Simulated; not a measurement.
## Al: convergence and level of theory in optics

Settings are changed, step by step, from a base run on Al.

Main program and level: unnamed code; DFT, PBE, plane-wave PAW, default files, scalar-relativistic, independent-particle optical response without local fields.

## (1) The structure

The structure is cubic, space group Fm-3m (No. 225). Conventional cell: a = 4.050 Å, b = 4.050 Å, c = 4.050 Å, α = 90.00°, β = 90.00°, γ = 90.00°. Nearest to Al lie 12 Al at 2.86 Å.

## (2) Spectrum

The spectrum is a sum over vertical transitions between filled and empty bands at the fixed density, so many empty bands are needed.

input.yaml

```yaml
crystal:
  lattice:
    - [0.0, 2.024805, 2.024805]
    - [2.024805, 0.0, 2.024805]
    - [2.024805, 2.024805, 0.0]
  atoms:
    - { symbol: Al, position: [0.0, 0.0, 0.0] }
kpoints:
  mp_grid: { grid: [12, 12, 12] }
scf:
  occupations: { method: fermi_dirac, width: 0.05 }
hamiltonian:
  xc: pbe
  pseudopotentials: { kind: paw }
output:
  optics:
    e_range: [0, 20]
    de: 0.05
    sigma: 0.1
    drude_damping: 0.1
    nscf_kmesh: { grid: [14, 14, 14] }
    bands: { spectra_wanted_up_to: 20 }
```

Started as:

```console
> dft run input.yaml --threads 4 --pin off --max-ram 8192MiB --backend cpu --events-out ev --progress --plain --runs-dir out
```

Numbers of over 12 decimals in the logs are rounded to 6 here.

Log:

```text
[...]
Crystal: 1 atoms, lattice volume = 16.603 Å³
Basis set: ecut = 420 eV, 331 PW (Γ)
Bands: 6, of which v1, the nominal top of the filled ones, is band 2 counted from 1 (1 counted from 0)
[...]
Space group: Fm-3m (ITA 225), of the structure as read, at distance tolerance 2.6e-5 Å
k-points: 72 of 1728
[...]
preconditioner: auto → none  [insulator: Δε(μ)=0.180 eV  Ē_g=13.146 eV  σ=0.050 eV  W_gap=0.70  n_scr=0 (ndim 8)  ℏωp=15.8 eV  f_vac=0.000  D(μ)=0.34/eV (n_scr^D=0)  ε∞_Penn≈2.4]
[...]
SCF 1 converged in 6 iterations: F = -537.511544 eV  dr2 = 2.94e-15
[...]
SCF converged after 6 iterations
Free energy (F): -537.511544 eV
[...]
Fermi energy:    7.753063 eV
[...]
(head of the table of spectra)
# intraband_term = drude
# n_periodic_directions = 3
# eps1_interband_at_0(xx yy zz xy xz yz) = 99.517809 99.517809 99.517809 0.000000 -0.000000 0.000000
# eps1_interband_at_0_completed(xx yy zz) = 99.521481 99.521481 99.521481
# k_sum = mesh_cells
# eps2_relative_error = 0.0122
# drude_weight_relative_error = 0.0034
# eps1_interband_at_0_relative_error = 0.0037
# f_sum_interband_n_eff(xx yy zz) = 0.960088 0.960088 0.960088
# f_sum_interband_n_eff_momentum_only(xx yy zz) = 0.950584 0.950584 0.950584
# fermi_ev = 7.886828
# fermi_mp_grid = 14 14 14
# fermi_mp_shift = 0 0 0
# occupation_method = fermi_dirac
# smearing_width_ev = 5e-2
# drude_damping_ev = 1e-1
# drude_plasma_energy_squared_ev2(xx yy zz xy xz yz) = 155.216681 155.216681 155.216681 -0.000000 0.000000 0.000000
# drude_plasma_energy_ev(xx yy zz) = 12.458599 12.458599 12.458599
# f_sum_intraband_n_eff(xx yy zz) = 1.868975 1.868975 1.868975
# f_sum_n_eff(xx yy zz) = 2.829063 2.829063 2.829063 of n_electrons = 3.000000
```

Run time: 4.3 s. Hardware: 4 threads of Intel Xeon Platinum 8375C at 2.90GHz (Ice Lake), shared host; peak memory 0.66 GiB.

Read-outs, printed or worked out from the files:

| Quantity | Value |
| --- | --- |
| main peak of the optical conductivity above 1 eV, first axis | 1.497 eV |
| centre of weight of the strongest loss peak in the window | 15.21 eV |
| Drude plasma energy, first axis | 12.46 eV |
| bands summed | 12 |
| spectra valid up to | 30.15 eV |
| program's estimate of the k-sum error in Im epsilon | 1.2 % |
| electrons in the f-sum | 2.829 |

The Im ε, any direction has structure finer than the step of the table below, so its rows give means over 0.5 eV, whole bins alone (the curve runs from 0.3 to 20 eV). Peaks (eV: height): 1.50: 81.3.

Table of Im ε, any direction by photon energy; means over each step:

photon energy (eV), Im ε, any direction and a bar:
```
      1.0         30 #################
      1.5         52 ##############################
      2.0         21 ############
      2.5          9 #####
      3.0          5 ###
      3.5          3 ##
      4.0          2 #
      4.5          1 #
      5.0          1 #
      5.5          1 
      6.0          1 
      6.5          0 
      7.0          0 
      7.5          0 
      8.0          0 
      8.5          0 
      9.0          0 
      9.5          0 
     10.0          0 
     10.5          0 
     11.0          0 
     11.5          0 
     12.0          0
```

## (3) Functional LDA

Another local or semilocal functional on the same cell shows how much of the result is the choice of functional.

This step: DFT, LDA, plane-wave PAW, default files, scalar-relativistic, independent-particle optical response without local fields.

Edit input.yaml of step 2 so:

```diff
@@ -12,3 +12,3 @@
 hamiltonian:
-  xc: pbe
+  xc: lda
   pseudopotentials: { kind: paw }
```

Log:

```text
[...]
Crystal: 1 atoms, lattice volume = 16.603 Å³
Basis set: ecut = 420 eV, 331 PW (Γ)
Bands: 6, of which v1, the nominal top of the filled ones, is band 2 counted from 1 (1 counted from 0)
[...]
k-points: 72 of 1728
[...]
SCF 1 converged in 6 iterations: F = -512.877740 eV  dr2 = 2.35e-14
[...]
SCF converged after 6 iterations
Free energy (F): -512.877740 eV
[...]
Fermi energy:    7.545545 eV
[...]
(head of the table of spectra)
# intraband_term = drude
# n_periodic_directions = 3
[...]
# eps1_interband_at_0_completed(xx yy zz) = 113.875465 113.875465 113.875465
# k_sum = mesh_cells
# eps2_relative_error = 0.0138
# drude_weight_relative_error = 0.0031
# eps1_interband_at_0_relative_error = 0.0037
# f_sum_interband_n_eff(xx yy zz) = 0.904104 0.904104 0.904104
# f_sum_interband_n_eff_momentum_only(xx yy zz) = 0.894888 0.894888 0.894888
# fermi_ev = 7.677115
# fermi_mp_grid = 14 14 14
# fermi_mp_shift = 0 0 0
# occupation_method = fermi_dirac
# smearing_width_ev = 5e-2
# drude_damping_ev = 1e-1
[...]
# drude_plasma_energy_ev(xx yy zz) = 12.603935 12.603935 12.603935
# f_sum_intraband_n_eff(xx yy zz) = 1.912834 1.912834 1.912834
# f_sum_n_eff(xx yy zz) = 2.816938 2.816938 2.816938 of n_electrons = 3.000000
```

Elapsed: 4.3 s, on 4 threads; peak memory 0.65 GiB.

This step gave:

| Quantity | Value |
| --- | --- |
| main peak of the optical conductivity above 1 eV, first axis | 1.445 eV |
| centre of weight of the strongest loss peak in the window | 15.16 eV |
| Drude plasma energy, first axis | 12.60 eV |
| spectra valid up to | 30.11 eV |
| program's estimate of the k-sum error in Im epsilon | 1.4 % |
| electrons in the f-sum | 2.817 |

The Im ε has structure finer than the step of the table below, so its rows give means over 1 eV, whole bins alone (the curve runs from 0.3 to 20 eV). Peaks (eV: height): base run 1.5: 81.3; functional LDA 1.4: 85.1.

The runs together. Table of Im ε by photon energy; means over each step:

| photon energy (eV) | base run | functional LDA |
| --- | --- | --- |
| 1 | 57.0 | 54.1 |
| 2 | 27.1 | 24.0 |
| 3 | 5.25 | 4.80 |
| 4 | 2.01 | 1.85 |
| 5 | 0.951 | 0.874 |
| 6 | 0.515 | 0.473 |
| 7 | 0.302 | 0.277 |
| 8 | 0.187 | 0.172 |
| 9 | 0.128 | 0.118 |
| 10 | 0.0925 | 0.0856 |
| 11 | 0.0701 | 0.0650 |
| 12 | 0.0547 | 0.0508 |

The conductivity's main peak above 1 eV goes from 1.50 to 1.45 eV, the Drude plasma energy along the first axis goes from 12.5 to 12.6 eV and the centre of weight of the strongest loss peak stays at 15.2 eV, at about the same cost.

## (4) Functional r2SCAN

r2SCAN is a meta-GGA; through the kinetic-energy density it tends to open gaps somewhat over a GGA.

This step: DFT, r2SCAN, plane-wave PAW, default files, scalar-relativistic, independent-particle optical response without local fields.

Edit input.yaml of step 3 so:

```diff
@@ -12,3 +12,3 @@
 hamiltonian:
-  xc: lda
+  xc: r2scan
   pseudopotentials: { kind: paw }
```

Log:

```text
[...]
Crystal: 1 atoms, lattice volume = 16.603 Å³
Basis set: ecut = 500 eV, 411 PW (Γ), exchange–correlation on 96×96×96 points (64 copies of the dense FFT grid, shifted against one another)
Bands: 6, of which v1, the nominal top of the filled ones, is band 2 counted from 1 (1 counted from 0)
[...]
k-points: 72 of 1728
[...]
SCF 1 converged in 8 iterations: F = -540.410193 eV  dr2 = 1.05e-13
[...]
SCF converged after 8 iterations
Free energy (F): -540.410193 eV
[...]
Fermi energy:    7.785216 eV
[...]
(head of the table of spectra)
# intraband_term = drude
# n_periodic_directions = 3
[...]
# eps1_interband_at_0_completed(xx yy zz) = 73.318564 73.318564 73.318564
# k_sum = mesh_cells
# eps2_relative_error = 0.0092
# drude_weight_relative_error = 0.0045
# eps1_interband_at_0_relative_error = 0.0037
# f_sum_interband_n_eff(xx yy zz) = 1.175436 1.175436 1.175436
# f_sum_interband_n_eff_momentum_only(xx yy zz) = 1.033715 1.033715 1.033715
# fermi_ev = 7.927285
# fermi_mp_grid = 14 14 14
# fermi_mp_shift = 0 0 0
# occupation_method = fermi_dirac
# smearing_width_ev = 5e-2
# drude_damping_ev = 1e-1
[...]
# drude_plasma_energy_ev(xx yy zz) = 12.390633 12.390633 12.390633
# f_sum_intraband_n_eff(xx yy zz) = 1.848639 1.848639 1.848639
# f_sum_n_eff(xx yy zz) = 3.024075 3.024075 3.024075 of n_electrons = 3.000000
```

It took 5.4 s on 4 threads; peak memory 0.7 GiB; 19 s of CPU time.

Numbers from this step:

- main peak of the optical conductivity above 1 eV, first axis: 1.733 eV
- centre of weight of the strongest loss peak in the window: 15.74 eV
- Drude plasma energy, first axis: 12.39 eV
- spectra valid up to: 32.08 eV
- program's estimate of the k-sum error in Im epsilon: 0.92 %
- electrons in the f-sum: 3.024

The Im ε has structure finer than the step of the table below, so its rows give means over 0.5 eV, whole bins alone (the curve runs from 0.3 to 20 eV). Peaks (eV: height): base run 1.50: 81.3; functional r2SCAN 1.70: 69.4.

The runs together. The Im ε by photon energy; means over each step:

| photon energy (eV) | base run | functional r2SCAN |
| --- | --- | --- |
| 1.0 | 29.8 | 53.0 |
| 1.5 | 52.4 | 34.9 |
| 2.0 | 21.4 | 34.2 |
| 2.5 | 9.30 | 13.5 |
| 3.0 | 4.98 | 7.11 |
| 3.5 | 3.00 | 4.19 |
| 4.0 | 1.96 | 2.72 |
| 4.5 | 1.34 | 1.87 |
| 5.0 | 0.933 | 1.32 |
| 5.5 | 0.677 | 0.955 |
| 6.0 | 0.509 | 0.715 |
| 6.5 | 0.391 | 0.552 |
| 7.0 | 0.299 | 0.433 |
| 7.5 | 0.231 | 0.335 |
| 8.0 | 0.186 | 0.264 |
| 8.5 | 0.153 | 0.215 |
| 9.0 | 0.127 | 0.179 |
| 9.5 | 0.107 | 0.150 |
| 10.0 | 0.0921 | 0.126 |
| 10.5 | 0.0801 | 0.108 |
| 11.0 | 0.0698 | 0.0956 |
| 11.5 | 0.0616 | 0.0836 |
| 12.0 | 0.0545 | 0.0739 |
| 12.5 | 0.0486 | 0.0655 |
| 13.0 | 0.0434 | 0.0585 |
| 13.5 | 0.0391 | 0.0528 |

The conductivity's main peak above 1 eV goes from 1.50 to 1.73 eV, the Drude plasma energy along the first axis goes from 12.5 to 12.4 eV and the centre of weight of the strongest loss peak goes from 15.2 to 15.7 eV, at 1.3 times the base run's time.

## (5) Runs side by side

Times are for 4 threads of Intel Xeon Platinum 8375C at 2.90GHz (Ice Lake), shared host. Results by setting:

| no. | run | main peak of the optical conductivity above 1 eV, first axis (eV) | Drude plasma energy, first axis (eV) | centre of weight of the strongest loss peak in the window (eV) | time | memory (GiB) |
| --- | --- | --- | --- | --- | --- | --- |
| 1 | spectrum | 1.497 | 12.46 | 15.21 | 4.3 s | 0.66 |
| 2 | functional LDA | 1.445 | 12.60 | 15.16 | 4.3 s | 0.65 |
| 3 | functional r2SCAN | 1.733 | 12.39 | 15.74 | 5.4 s | 0.7 |

## (6) Outcome

```yaml
main_peak_of_the_optical_conductivity_above_1_ev_first_axis: 1.50 eV
drude_plasma_energy_first_axis: 12.5 eV
centre_of_weight_of_the_strongest_loss_peak_in_the_window_first_axis: 15.2 eV
```

In words: The Drude plasma energy along the first axis moves most in “functional LDA” (+1 %). It changes by under 1 % in “functional r2SCAN”. Along x the bare Drude plasma energy is 12.5 eV; Re ε first rises through zero at 15.20 eV, higher, since interband strength adds to the carriers'. In the base run ε includes the program's bounded estimate of what the bands above those summed add. The carriers' damping of 0.1 eV is typed, not computed; at 0.8 eV the carriers give 63 % of Im ε along the first axis; the rest comes from the sum over bands, which at low energy also holds close bands and the noise of the mesh. The Fermi-Dirac width of 0.05 eV acts as an electron temperature of 580 K in the carriers' term.

[Logs are printed without paths, hosts, clocks, repeated set-up lines and the standing remarks that a program may print on its own settings, such as how far it seeks lower states.]

[Hosts, paths, dates, database ids (printed as entryN), source tags and the programs' standing remarks are cut or masked in the printed files.]
